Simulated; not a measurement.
## Charge state +1 of H_i (antibonding, by N) in AlGaN2 (P3m1)

How does the lattice of AlGaN2 (P3m1) respond to H_i (antibonding, by N) at charge +1, and which states lie at the filling edge? The model is a cell of 72 host atoms with 1 H put in.

Program: an electronic-structure code. Level of theory: plane-wave PAW DFT, PBEsol; relaxation and single points of a defect supercell at fixed charge in a uniform background. Results are calculated unless marked as measured.

### Step 1. Starting point

The cell holds 73 atoms: 18 Al, 18 Ga, 36 N and 1 H. Cell: a = 9.440 Å, b = 9.440 Å, c = 10.193 Å, α = 90.0°, β = 90.0°, γ = 120.0°. It derives from AlGaN2 (space group P3m1). Nearest the centre at fractional (0.495, 0.505, 0.586): H73 at 0.00 Å, N39 at 1.03 Å, Al33 at 1.81 Å, Al65 at 1.81 Å, Ga38 at 1.92 Å, N47 at 2.37 Å, N15 at 2.37 Å, Al41 at 2.79 Å. The cell carries charge +1.

Structure file:

```xyz
73
Lattice="9.4401 0.0000 0.0000 -4.7200 8.1753 0.0000 0.0000 0.0000 10.1926" Properties=species:S:1:pos:R:3 pbc="T T T"
Al    0.0000    0.0000    5.0939
Ga    1.5733    0.9084    2.5339
N     1.5733    0.9084    0.5736
N     0.0000    0.0000    3.1959
Al    0.0000    0.0000   10.1902
Ga    1.5733    0.9084    7.6302
N     1.5733    0.9084    5.6700
N     0.0000    0.0000    8.2923
Al   -1.5733    2.7251    5.0939
Ga    0.0000    3.6335    2.5339
N     0.0000    3.6335    0.5736
N    -1.5733    2.7251    3.1959
Al   -1.5733    2.7251   10.1902
Ga    0.0000    3.6335    7.6302
N     0.0000    3.6335    5.6700
N    -1.5733    2.7251    8.2923
Al   -3.1467    5.4502    5.0939
Ga   -1.5733    6.3586    2.5339
N    -1.5733    6.3586    0.5736
N    -3.1467    5.4502    3.1959
Al   -3.1467    5.4502   10.1902
Ga   -1.5733    6.3586    7.6302
N    -1.5733    6.3586    5.6700
N    -3.1467    5.4502    8.2923
Al    3.1467    0.0000    5.0939
Ga    4.7200    0.9084    2.5339
N     4.7200    0.9084    0.5736
N     3.1467    0.0000    3.1959
Al    3.1467    0.0000   10.1902
Ga    4.7200    0.9084    7.6302
N     4.7200    0.9084    5.6700
N     3.1467    0.0000    8.2923
Al    1.5733    2.7251    5.0939
Ga    3.1467    3.6335    2.5339
N     3.1467    3.6335    0.5736
N     1.5733    2.7251    3.1959
Al    1.5733    2.7251   10.1902
Ga    3.1467    3.6335    7.6302
N     3.1467    3.6335    5.6700
N     1.5733    2.7251    8.2923
Al    0.0000    5.4502    5.0939
Ga    1.5733    6.3586    2.5339
N     1.5733    6.3586    0.5736
N     0.0000    5.4502    3.1959
Al    0.0000    5.4502   10.1902
Ga    1.5733    6.3586    7.6302
N     1.5733    6.3586    5.6700
N     0.0000    5.4502    8.2923
Al    6.2934    0.0000    5.0939
Ga    7.8667    0.9084    2.5339
N     7.8667    0.9084    0.5736
N     6.2934    0.0000    3.1959
Al    6.2934    0.0000   10.1902
Ga    7.8667    0.9084    7.6302
N     7.8667    0.9084    5.6700
N     6.2934    0.0000    8.2923
Al    4.7200    2.7251    5.0939
Ga    6.2934    3.6335    2.5339
N     6.2934    3.6335    0.5736
N     4.7200    2.7251    3.1959
Al    4.7200    2.7251   10.1902
Ga    6.2934    3.6335    7.6302
N     6.2934    3.6335    5.6700
N     4.7200    2.7251    8.2923
Al    3.1467    5.4502    5.0939
Ga    4.7200    6.3586    2.5339
N     4.7200    6.3586    0.5736
N     3.1467    5.4502    3.1959
Al    3.1467    5.4502   10.1902
Ga    4.7200    6.3586    7.6302
N     4.7200    6.3586    5.6700
N     3.1467    5.4502    8.2923
H     2.2957    4.1248    5.9763
```

Known beforehand: the electronic dielectric constant, (5.11, 5.11, 5.28), and the static one, (9.11, 9.11, 10.27), from a response run on this crystal (DFPT, PBEsol) at that run's own cell.

The cell's shortest repeat is 9.4 Å.

### Step 2. Relaxing the atoms, PBEsol

Each atom starts 0.05 Å or so off its site in a random direction: a symmetric start keeps its symmetry, and would miss off-centre moves and Jahn–Teller distortions. Forces are taken at one point at (¼, ¼, ¼). The cell holds 1 electron fewer than the neutral one, with a uniform background that keeps it neutral on the whole.

The input, qp1.relax/input.yaml:

```yaml
crystal:
  lattice:
    - [3.14668549, 0.0, 0.0]
    - [-1.57334275, 2.72510957, 0.0]
    - [0.0, 0.0, 5.09631801]
  atoms:
    - { symbol: Al, position: [0.0, 0.0, 0.99952902] }
    - { symbol: Ga, position: [0.66666667, 0.33333333, 0.4972043] }
    - { symbol: "N", position: [0.66666667, 0.33333333, 0.11255905] }
    - { symbol: "N", position: [0.0, 0.0, 0.62710764] }
  supercell: [3, 3, 2]
  defects:
    - { interstitial: { symbol: H, position: [0.49546, 0.50454, 0.586336] } }
total_charge: 1
basis:
  ecutwfc: 420
  xc_grid: 2
hamiltonian:
  xc: pbesol
kpoints:
  mp_grid: { grid: [1, 1, 1], shift: [0.25, 0.25, 0.25] }
scf:
  occupations: { method: fixed }
  max_iter: 100
output:
  forces: true
  charged_corrections: { epsilon: [5.11, 5.11, 5.28], static_epsilon: [9.11, 9.11, 10.27] }
relax:
  f_tol: 0.02
  max_steps: 80
  random_displacement: { amplitude: 0.05, seed: 9631 }
checkpoint:
  write: "../qp1.relax.run"
  compress: false
  write_wavefunctions: true
  write_every: 100000
```

Launch:

```bash
$ dft run input.yaml --threads 4 --pin off --max-ram 7536MiB --backend cpu --events-out ev --progress --plain --runs-dir out
```

Numbers of over 12 decimals in the logs are rounded to 6 here.

What it wrote:

```text
[... repeated set-up lines and file paths are left out, and long positions are rounded to six places ...]
Engine: dft, aarch64-unknown-linux-gnu
Pseudopotentials: kind: paw
Pseudopotential: Al, paw, valence charge 3, recommended cutoff 420 eV (normal), Al.paw
Pseudopotential: Ga, paw, valence charge 13, recommended cutoff 420 eV (normal), Ga.paw
Pseudopotential: N, paw, valence charge 5, recommended cutoff 420 eV (normal), N.paw
Pseudopotential: H, paw, valence charge 1, recommended cutoff 420 eV (normal), H.paw
Functional definition: PBEsol
  exchange = pbesol_x
  correlation = pbesol_c
Crystal: 73 atoms, lattice volume = 786.622 Å³
Basis set: ecut = 420 eV, 15335 PW (Γ), exchange–correlation on 128×128×144 points (8 copies of the dense FFT grid, shifted against one another)
Bands: 307, of which v1, the nominal top of the filled ones, is band 234 counted from 1 (233 counted from 0)
Symmetry: 1 space group operations
k-points: 1
Non-local potential: Al, projectors of the file, l = 0: 2, l = 1: 2, l = 2: 1
Non-local potential: Ga, projectors of the file, l = 0: 2, l = 1: 2, l = 2: 3, l = 3: 1
Non-local potential: N, projectors of the file, l = 0: 2, l = 1: 2, l = 2: 1
Non-local potential: H, projectors of the file, l = 0: 2, l = 1: 1
PAW form: soft (Blöchl's): semilocal exchange-correlation on the pseudo side does not see the compensation charge
PAW frozen core: Al, regenerated for the run's functional, and the local potential with it (the file was generated under x = pbe(κ = 0.804, μ = 0.219515), c = pbe(β = 0.066725))
PAW frozen core: Ga, regenerated for the run's functional, and the local potential with it (the file was generated under x = pbe(κ = 0.804, μ = 0.219515), c = pbe(β = 0.066725))
PAW frozen core: N, regenerated for the run's functional, and the local potential with it (the file was generated under x = pbe(κ = 0.804, μ = 0.219515), c = pbe(β = 0.066725))
PAW one-centre angular grid: Al, 110 points (default); XC on 64 Gauss nodes
PAW one-centre angular grid: Ga, 590 points (default); XC on 64 Gauss nodes
PAW one-centre angular grid: N, 110 points (default); XC on 64 Gauss nodes
PAW one-centre angular grid: H, 110 points (default); XC on 64 Gauss nodes
Initial density: superposition of atomic densities (neutral atoms scaled as one to the charged cell's electrons: chi_scale 0, normalization atom), corrected by the library's trained network
Initial wavefunctions: pseudopotential atomic-orbital guess
Functional: x = pbesol(κ = 0.804, μ = 0.123457), c = pbesol(β = 0.046)
SCF iter   1: F=—  HF=-90541.459238 eV  |F-HF|=—  |Δ(HF+E_count)|=         —  Δρ=1.27e-2  dr2=1.71e0  ethr=1.77e-3  ⟨swp⟩=5.0  Hψ=1013  notcnv=0  defer=71
preconditioner: auto → Resta (q_TF=auto, 2.502 Å⁻¹)  ε∞=4.3  [insulator: Δε(μ)=3.873 eV  Ē_g=15.710 eV  n_scr=212 (ndim 8)  ℏωp=28.6 eV  f_vac=0.000  ε∞_Penn≈4.3]
SCF iter   2: F=—  HF=-90540.981081 eV  |F-HF|=—  |Δ(HF+E_count)|=   4.78e-1  Δρ=2.98e-3  dr2=1.48e-1  ethr=3.64e-4  ⟨swp⟩=2.0  Hψ=424  notcnv=0  defer=71
SCF iter   3: F=—  HF=-90540.931123 eV  |F-HF|=—  |Δ(HF+E_count)|=   5.00e-2  Δρ=1.64e-3  dr2=4.31e-2  ethr=3.15e-5  ⟨swp⟩=3.0  Hψ=476  notcnv=0  defer=71
SCF iter   4: F=—  HF=-90540.917897 eV  |F-HF|=—  |Δ(HF+E_count)|=   1.32e-2  Δρ=7.15e-4  dr2=4.27e-3  ethr=9.22e-6  ⟨swp⟩=3.0  Hψ=476  notcnv=0  defer=71
SCF iter   5: F=—  HF=-90540.916246 eV  |F-HF|=—  |Δ(HF+E_count)|=   1.65e-3  Δρ=2.40e-4  dr2=6.16e-4  ethr=9.12e-7  ⟨swp⟩=2.0  Hψ=503  notcnv=0  defer=71
SCF iter   6: F=—  HF=-90540.915981 eV  |F-HF|=—  |Δ(HF+E_count)|=   2.65e-4  Δρ=7.58e-5  dr2=6.32e-5  ethr=1.32e-7  ⟨swp⟩=2.0  Hψ=472  notcnv=0  defer=71
SCF iter   7: F=—  HF=-90540.915973 eV  |F-HF|=—  |Δ(HF+E_count)|=   7.76e-6  Δρ=3.99e-5  dr2=1.18e-5  ethr=2.14e-9  ⟨swp⟩=4.0  Hψ=887  notcnv=0
SCF iter   8: F=-90540.915973 eV  HF=-90540.915973 eV  |F-HF|=2.72e-7  |Δ(HF+E_count)|=   1.77e-7  Δρ=9.30e-6  dr2=8.21e-7  ethr=2.14e-9  ⟨swp⟩=3.0  Hψ=779  notcnv=0
SCF 1 converged in 8 iterations: F = -90540.915973 eV  dr2 = 8.21e-7
  greatest PAW one-centre occupation: 0.996 electrons in one spin orbital (limit 2), on the Ga atom at site 37 (counted from 0), in its partial waves of l = 2
relax step   1: F+E_penalty+E_count = -90540.91597295 eV  Δ(F+E_penalty+E_count) = +0.000e0 eV  max|allowed force component| = 4.071e0 eV/Å  Δτ_max = 0.0000 Å  (8 SCF iters, dr2 threshold 1.00e-5 eV, accepted)
[... the SCF cycles and remarks between the steps are left out from here to the last step ...]
relax step   2: F+E_penalty+E_count = -90543.00620564 eV  Δ(F+E_penalty+E_count) = -2.090e0 eV  max|allowed force component| = 1.706e0 eV/Å  Δτ_max = 0.1228 Å  (6 SCF iters, dr2 threshold 1.00e-4 eV, accepted)
relax step   3: F+E_penalty+E_count = -90543.60743906 eV  Δ(F+E_penalty+E_count) = -6.012e-1 eV  max|allowed force component| = 1.697e0 eV/Å  Δτ_max = 0.2000 Å  (6 SCF iters, dr2 threshold 1.00e-4 eV, accepted)
relax step   4: F+E_penalty+E_count = -90543.68749284 eV  Δ(F+E_penalty+E_count) = -8.005e-2 eV  max|allowed force component| = 3.524e-1 eV/Å  Δτ_max = 0.1154 Å  (5 SCF iters, dr2 threshold 1.00e-4 eV, accepted)
relax step   5: F+E_penalty+E_count = -90543.69300589 eV  Δ(F+E_penalty+E_count) = -5.513e-3 eV  max|allowed force component| = 7.049e-2 eV/Å  Δτ_max = 0.0390 Å  (5 SCF iters, dr2 threshold 7.76e-6 eV, accepted)
relax step   6: F+E_penalty+E_count = -90543.69464970 eV  Δ(F+E_penalty+E_count) = -1.644e-3 eV  max|allowed force component| = 2.028e-2 eV/Å  Δτ_max = 0.0101 Å  (6 SCF iters, accepted)
SCF iter   1: F=—  HF=-90543.695219 eV  |F-HF|=—  |Δ(HF+E_count)|=         —  Δρ=3.30e-4  dr2=4.00e-4  ethr=1.56e-6  ⟨swp⟩=5.0  Hψ=616  notcnv=0  defer=71
SCF iter   2: F=—  HF=-90543.695116 eV  |F-HF|=—  |Δ(HF+E_count)|=   1.03e-4  Δρ=1.64e-4  dr2=9.36e-5  ethr=8.56e-8  ⟨swp⟩=2.0  Hψ=491  notcnv=0  defer=70
SCF iter   3: F=—  HF=-90543.694788 eV  |F-HF|=—  |Δ(HF+E_count)|=   3.29e-4  Δρ=3.57e-5  dr2=9.99e-6  ethr=2.00e-8  ⟨swp⟩=2.0  Hψ=470  notcnv=0  defer=69
SCF iter   4: F=—  HF=-90543.694786 eV  |F-HF|=—  |Δ(HF+E_count)|=   1.44e-6  Δρ=1.12e-5  dr2=7.87e-7  ethr=2.13e-9  ⟨swp⟩=2.0  Hψ=472  notcnv=0  defer=69
SCF iter   5: F=-90543.694786 eV  HF=-90543.694786 eV  |F-HF|=8.88e-8  |Δ(HF+E_count)|=   1.32e-8  Δρ=3.44e-6  dr2=9.07e-8  ethr=2.14e-11  ⟨swp⟩=4.0  Hψ=1011  notcnv=0
SCF 7 converged in 5 iterations: F = -90543.694786 eV  dr2 = 9.07e-8
relax step   7: F+E_penalty+E_count = -90543.69478613 eV  Δ(F+E_penalty+E_count) = -1.364e-4 eV  max|allowed force component| = 6.476e-3 eV/Å  Δτ_max = 0.0118 Å  (5 SCF iters, accepted)
NSCF: frozen V_eff on 1 k-points
the band table was solved once a step of the walk had ended and its energy, with any forces and stress, was formed, with the checks that follow a solve (1376 applications of the Hamiltonian). They found nothing against the state; [...]
SCF converged after 5 iterations
Free energy (F): -90543.694786 eV
Harris-Foulkes:  -90543.694786 eV  (|F-HF|=8.88e-8)
Internal energy: -90543.694786 eV  (E = F + TS)
E sigma→0 (E₀):  -90543.694786 eV
Fermi energy:    8.176594 eV
--- Per-component energies (eV) ---
  E_band       = -18.001154
  E_kinetic    = 7295.535177
  E_local      = -46086.395857  (includes V_loc(G=0)·N_el)
  E_nonlocal   = 9560.545420
  E_hartree    = 20920.925581
  E_xc         = -4111.574565
  E_vxc        = -4345.051262  (∫ρ·V_xc dr)
  E_paw        = -47764.640073  (= ΣΔE_a)
  E_vpaw       = -8284.495561  (= ΣTr[D̂ρ^β])
  E_aug_tail   = 0.001111  (compensation charges beyond the density's cutoff)
  E_ewald      = -30374.981242
  E_core_change = 16.889661  (= ΣΔE_core)
  E_smearing   = -0.000000  (= −TS)
  E_closure    = 0.000000  (closes the sum)
  E_deformation_potential = 17.655773  (in the stress; not in F)
  Σ components = -90543.694786   (vs F -90543.694786, Δ=0.00e0)
--- Forces (eV/Å), atoms counted from 1 ---
  atom   1  Al    -0.00011025     0.00011652    -0.00019357
  atom   2  Ga    -0.00008810     0.00149004     0.00165377
  [... 12 atoms left out ...]
  atom  15  N     -0.00205822    -0.00209465    -0.00226717
  [... 17 atoms left out ...]
  atom  33  Al     0.00016784     0.00185601    -0.00310672
  [... 4 atoms left out ...]
  atom  38  Ga     0.00318505    -0.00301219     0.00356461
  atom  39  N     -0.00647696     0.00358875     0.00011943
  atom  40  N      0.00217701     0.00090649    -0.00169573
  atom  41  Al    -0.00093257     0.00024549    -0.00079632
  [... 5 atoms left out ...]
  atom  47  N      0.00034892     0.00539249    -0.00088439
  [... 17 atoms left out ...]
  atom  65  Al     0.00000857    -0.00248812    -0.00216815
  [... 6 atoms left out ...]
  atom  72  N     -0.00046049    -0.00216968    -0.00127088
  atom  73  H      0.00391077    -0.00234304    -0.00099070
  max |Σ_I F_I| component: 2.71e-4 eV/Å
--- Charged-cell corrections in eV (Makov–Payne, q = +1.000 e, ε = [9.110, 9.110, 10.270]) ---
  F (periodic)     = -90543.694786  (uncorrected; the corrections below are reported, never added to it)
  E_corr1          = +0.234677  (monopole, q²α_M/2ε̄L, of the cell on which ε is isotropic)
  F Makov-Payne    = -90543.460109  (F + E_corr1; no measured alignment; for a localised charge, not one spread in a band: unchecked)
  no potential alignment in this run, which stands beside a crystal: run the host's input off dft write-host-input, and read the two finished runs by dft place-levels (neither reads a slab, a wire or a sheet, whose cell leaves a vacuum)
--- Band table (eV) ---
  k-point 0: bands = ["-7.8829", "-6.9065", "-6.7416", "-6.6858", [... 299 left out ...] "17.6774", "17.7409", "17.7628", "17.8118"]
--- Relaxed structure (7 steps of the walk, 7 accepted, 0 SCFs on fresh bases) ---
  F+E_penalty+E_count = -90543.69478613 eV   max|allowed force component| = 6.476e-3 eV/Å
  atoms:
    - { symbol: Al, position: [-3.105604996741857e-5, -7.953989434786021e-5, 0.498779] }
    - { symbol: Ga, position: [0.220851, 0.108296, 0.245892] }
    [... 12 atoms left out ...]
    - { symbol: N, position: [0.223734, 0.442805, 0.555602] }
    [... 17 atoms left out ...]
    - { symbol: Al, position: [0.318798, 0.320936, 0.491134] }
    [... 4 atoms left out ...]
    - { symbol: Ga, position: [0.559107, 0.440788, 0.767896] }
    - { symbol: N, position: [0.549217, 0.450696, 0.557822] }
    - { symbol: N, position: [0.333275, 0.331659, 0.813712] }
    - { symbol: Al, position: [0.333754, 0.666130, 0.497910] }
    [... 5 atoms left out ...]
    - { symbol: N, position: [0.557091, 0.776159, 0.555615] }
    [... 17 atoms left out ...]
    - { symbol: Al, position: [0.678957, 0.681115, 0.491128] }
    [... 6 atoms left out ...]
    - { symbol: N, position: [0.668219, 0.666608, 0.813714] }
    - { symbol: H, position: [0.490133, 0.509803, 0.598043] }
```

The job ended after 68 s (4 threads of Arm Neoverse V2, shared host; peak memory 1.8 GiB).

Step by step:

```tsv
step	energy less that of the first step (eV)	largest force component (eV/Å)
1	0.0000	4.0709
2	-2.0902	1.7057
3	-2.6915	1.6974
4	-2.7715	0.3524
5	-2.7770	0.0705
6	-2.7787	0.0203
7	-2.7788	0.0065
```

The atoms that moved most (Å, from the sites as typed, ahead of the random displacement, the mean shift of all atoms taken out):

```tsv
atom	dx	dy	dz	length
Ga38	0.047	-0.027	0.199	0.206
Al65	0.044	0.121	-0.086	0.155
Al33	-0.083	-0.098	-0.086	0.155
H73	-0.079	0.046	0.121	0.152
N39	-0.094	0.054	0.018	0.109
N64	0.045	-0.026	0.020	0.055
N36	-0.012	-0.009	-0.043	0.046
N68	0.002	0.014	-0.043	0.046
```

The largest force component ends at 0.0065 eV/Å, within the tolerance of 0.02 eV/Å. The energy fell by 2.78 eV, counted from the randomly displaced start.

Neighbours of H73 at the end:

```tsv
atom	distance (Å)
N39	1.050
Al65	2.024
Al33	2.024
Ga38	2.066
N47	2.306
N15	2.307
N72	2.713
N40	2.713
Ga46	2.751
Ga14	2.752
Al41	2.753
```

[end of part 1 of 2]

[Logs are printed without paths, hosts, clocks, repeated set-up lines and the standing remarks that a program may print on its own settings, such as how far it seeks lower states.]

[Hosts, paths, dates, database ids (printed as entryN), source tags and the programs' standing remarks are cut or masked in the printed files.]

[A defect's name tells the site on which it was built; relaxed atoms can leave that site.]

[For some hosts the program warned that the k-mesh of the response run may be too coarse for force constants and the static dielectric constant; such warnings are not shown here.]
